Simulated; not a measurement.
# Te2Pd (model structure): convergence and level of theory in optics, part 2 of 2

How far do the settings move the optical read-outs of Te2Pd (model structure)? The cell was made here by substitution or stacking, whether or not such a phase is known.

DFT, PBE, plane-wave PAW, default files, scalar-relativistic, independent-particle optical response without local fields.

So far. Step 4 (Biaxial strain, x +4.0 %, y +4.0 %): The static polarisability goes from 22.9 to 30.4 Å, the least direct gap goes from 0.553 to 0.373 eV, the onset goes from 0.553 to 0.373 eV and the strongest peak, at 1.03 eV before, now lies at 5.52 eV (another peak of like height takes the lead), at about the same cost.

### Step 7. Open boundary along the normal (continued)

The absorbance of the free sheet has structure finer than the step of the table below, so its rows give means over 0.25 eV, whole bins alone (the curve runs from 0 to 10 eV). Peaks (eV: height): base run 1.050: 17.7, 2.250: 11.7, 3.000: 12.5, 5.650: 15.0, 6.150: 12.5, 8.750: 9.79, 9.750: 11.8; open boundary along the normal 1.050: 17.7, 2.250: 11.7, 3.000: 12.5, 4.150: 7.65, 5.650: 14.9, 8.700: 9.67, 9.800: 11.1.

The runs together. Absorbance of the free sheet against photon energy; means over each step:

```tsv
photon energy (eV)	base run (%)	open boundary along the normal (%)
0.25	0.00975	0.00976
0.50	3.24	3.24
0.75	10.9	10.9
1.00	16.7	16.7
1.25	13.9	13.9
1.50	11.6	11.6
1.75	11.3	11.3
2.00	9.39	9.39
2.25	11.1	11.1
2.50	10.2	10.2
2.75	8.22	8.22
3.00	11.3	11.3
3.25	4.77	4.77
3.50	2.70	2.70
3.75	3.13	3.07
4.00	5.12	5.17
4.25	5.58	5.66
4.50	2.16	2.21
4.75	3.97	4.02
5.00	6.41	6.11
5.25	11.1	10.9
5.50	13.3	13.1
5.75	13.1	13.2
6.00	11.1	12.4
6.25	11.3	10.8
6.50	9.25	9.37
6.75	8.90	8.45
7.00	9.32	8.45
7.25	7.71	7.92
7.50	6.75	6.99
7.75	6.56	6.70
8.00	5.89	6.03
8.25	6.27	6.69
8.50	7.92	7.98
8.75	9.42	9.14
9.00	7.91	7.62
9.25	7.81	8.62
9.50	10.3	10.0
9.75	11.5	10.8
```

The static polarisability stays at 22.9 Å, the least direct gap stays at 0.553 eV, the onset stays at 0.553 eV and the strongest peak stays at 1.03 eV, at 1.7 times the base run's time.

### Step 8. Functional LDA

The cell stays as it is, so only the potential changes with the functional.

This step: DFT, LDA, plane-wave PAW, default files, scalar-relativistic, independent-particle optical response without local fields.

File input.yaml:

```yaml
crystal:
  lattice:
    - [4.0279891935, -2.9e-09, 0.0]
    - [-2.0139945942, 3.4883409692, 0.0]
    - [0.0, 0.0, 17.76]
  atoms:
    - { symbol: Te, position: [0.0, 0.0, 0.5777370547] }
    - { symbol: Te, position: [0.6666666667, 0.3333333333, 0.4222629453] }
    - { symbol: Pd, position: [0.3333333333, 0.6666666667, 0.5] }
kpoints:
  mp_grid: { grid: [8, 8, 1] }
scf:
  occupations: { method: gaussian, width: 0.02 }
hamiltonian:
  xc: lda
  pseudopotentials: { kind: paw }
output:
  optics:
    e_range: [0, 10]
    de: 0.05
    sigma: 0.1
    nscf_kmesh: { grid: [15, 15, 1] }
    bands: { spectra_wanted_up_to: 10 }
```

Command:

```console
$ dft run input.yaml --threads 4 --pin off --max-ram 8192MiB --backend cpu --events-out ev --progress --plain --runs-dir out
```

Numbers of over 12 decimals in the logs are rounded to 6 here.

Log:

```text
[...]
Crystal: 3 atoms, lattice volume = 249.546 Å³
Basis set: ecut = 420 eV, 4895 PW (Γ)
Bands: 30, of which v1, the nominal top of the filled ones, is band 25 counted from 1 (24 counted from 0)
[...]
k-points: 10 of 64
[...]
SCF 1 converged in 11 iterations: F = -20499.443879 eV  dr2 = 7.91e-12
[...]
SCF converged after 11 iterations
Free energy (F): -20499.443879 eV
[...]
Fermi energy:    0.345134 eV
[...]
(head of the table of spectra)
# eps_inf(xx yy zz) = 18.455815 18.455815 4.615399
# eps_inf_bands = all
# eps_inf_summed_bands(xx yy zz) = 18.376147 18.376147 4.533500
# eps_inf_completed(xx yy zz) = 18.455815 18.455815 4.615399
# k_sum = mesh_cells
# eps2_relative_error = 0.0007
# eps_inf_relative_error = 0.0038
# f_sum_n_eff(xx yy zz) = 19.606096 19.606096 19.336977 of n_electrons = 50.000000
# f_sum_n_eff_momentum_only(xx yy zz) = 13.741146 13.741146 13.579001
# n_bands = 55
# n_bands_set_by = photon_energy
# valid_up_to_ev = 14.535589
# evaluated_top_ev = 102.000000
# all_electron_strengths = true
# band_completion = completed
# lanczos_steps = 10
# wanted_up_to_ev = 10.000000
# change_inside_cells = 0.0007 (estimated)
```

Elapsed: 43 s, on 4 threads of AMD EPYC 7R43, shared host; peak memory 1.2 GiB.

Read-outs, printed or worked out from the files:

- static polarisability along x: 24.67 Å
- onset (0.5 % absorbance, or the direct gap if higher): 0.5203 eV
- strongest absorbance peak: 1.0000 eV
- peak absorbance: 17.88 %
- least direct gap on the mesh: 0.5203 eV
- bands summed: 55
- spectra valid up to: 14.54 eV
- program's estimate of the k-sum error in Im epsilon: 0.07 %
- electrons in the f-sum: 19.61

The absorbance of the free sheet has structure finer than the step of the table below, so its rows give means over 0.25 eV, whole bins alone (the curve runs from 0 to 10 eV). Peaks (eV: height): base run 1.050: 17.7, 2.250: 11.7, 3.000: 12.5, 5.650: 15.0, 6.150: 12.5, 8.750: 9.79, 9.750: 11.8; functional LDA 1.000: 17.9, 2.250: 11.8, 3.000: 12.7, 4.150: 8.01, 5.550: 15.5, 8.800: 9.29, 9.800: 11.6.

The runs together. The absorbance of the free sheet by photon energy; means over each step:

```tsv
photon energy (eV)	base run (%)	functional LDA (%)
0.25	0.00975	0.0353
0.50	3.24	4.49
0.75	10.9	11.8
1.00	16.7	16.9
1.25	13.9	13.4
1.50	11.6	11.3
1.75	11.3	11.1
2.00	9.39	9.50
2.25	11.1	11.2
2.50	10.2	9.82
2.75	8.22	8.41
3.00	11.3	11.3
3.25	4.77	4.16
3.50	2.70	2.75
3.75	3.13	3.14
4.00	5.12	5.75
4.25	5.58	5.39
4.50	2.16	2.40
4.75	3.97	4.31
5.00	6.41	6.91
5.25	11.1	12.7
5.50	13.3	14.7
5.75	13.1	12.0
6.00	11.1	11.0
6.25	11.3	10.8
6.50	9.25	9.20
6.75	8.90	8.46
7.00	9.32	8.71
7.25	7.71	7.14
7.50	6.75	6.52
7.75	6.56	6.43
8.00	5.89	5.87
8.25	6.27	6.45
8.50	7.92	7.88
8.75	9.42	9.05
9.00	7.91	7.79
9.25	7.81	7.44
9.50	10.3	9.96
9.75	11.5	11.3
```

The static polarisability goes from 22.9 to 24.7 Å, the least direct gap goes from 0.553 to 0.520 eV, the onset goes from 0.553 to 0.520 eV and the strongest peak goes from 1.03 to 1.000 eV, at about the same cost.

### Step 9. The ladder

Missteps, static runs and runs along another axis are left out of this table.

Times are for 4 threads of AMD EPYC 7R43, shared host. The runs compared:

```tsv
no.	run	strongest absorbance peak (eV)	static polarisability along x (Å)	onset (0.5 % absorbance, or the direct gap if higher) (eV)	time	memory (GiB)
1	spectrum	1.028	22.90	0.5532	43 s	1.2
2	biaxial strain, x +4.0 %, y +4.0 %	5.517	30.40	0.3735	46 s	1.2
3	coarser mesh, 9×9×1	1.028	22.90	0.6136	24 s	1.1
4	open boundary along the normal	1.028	22.90	0.5532	73 s	1.4
5	functional LDA	1.0000	24.67	0.5203	43 s	1.2
```

### Step 10. Outcome

* static polarisability along x: 22.9 Å
* onset (0.5 % absorbance, or the direct gap if higher): 0.553 eV
* strongest absorbance peak: 1.03 eV
* peak absorbance: 17.8 %

In words: The static polarisability, missteps apart, moves most in “biaxial strain, x +4.0 %, y +4.0 %” (+33 %) and “functional LDA” (+8 %). It changes by under 1 % in “coarser mesh, 9×9×1” and “open boundary along the normal”. Lines 0.1 eV wide carry a tail of absorption under the direct gap, past the threshold already at 0.43 eV. Excitons and phonon-assisted transitions are missing, and so are local fields; PBE gaps are as a rule too small, which pulls the onset down and the polarisability up. In the base run ε includes the program's bounded estimate of what the bands above those summed add. Spin-orbit coupling is left out although heavy atoms are present. In the base run the cell is 17.8 Å high, and the in-plane polarisability is (ε − 1) times that height over 4π; a run in another cell uses its own height.

[Logs are printed without paths, hosts, clocks, repeated set-up lines and the standing remarks that a program may print on its own settings, such as how far it seeks lower states.]

[Hosts, paths, dates, database ids (printed as entryN), source tags and the programs' standing remarks are cut or masked in the printed files.]
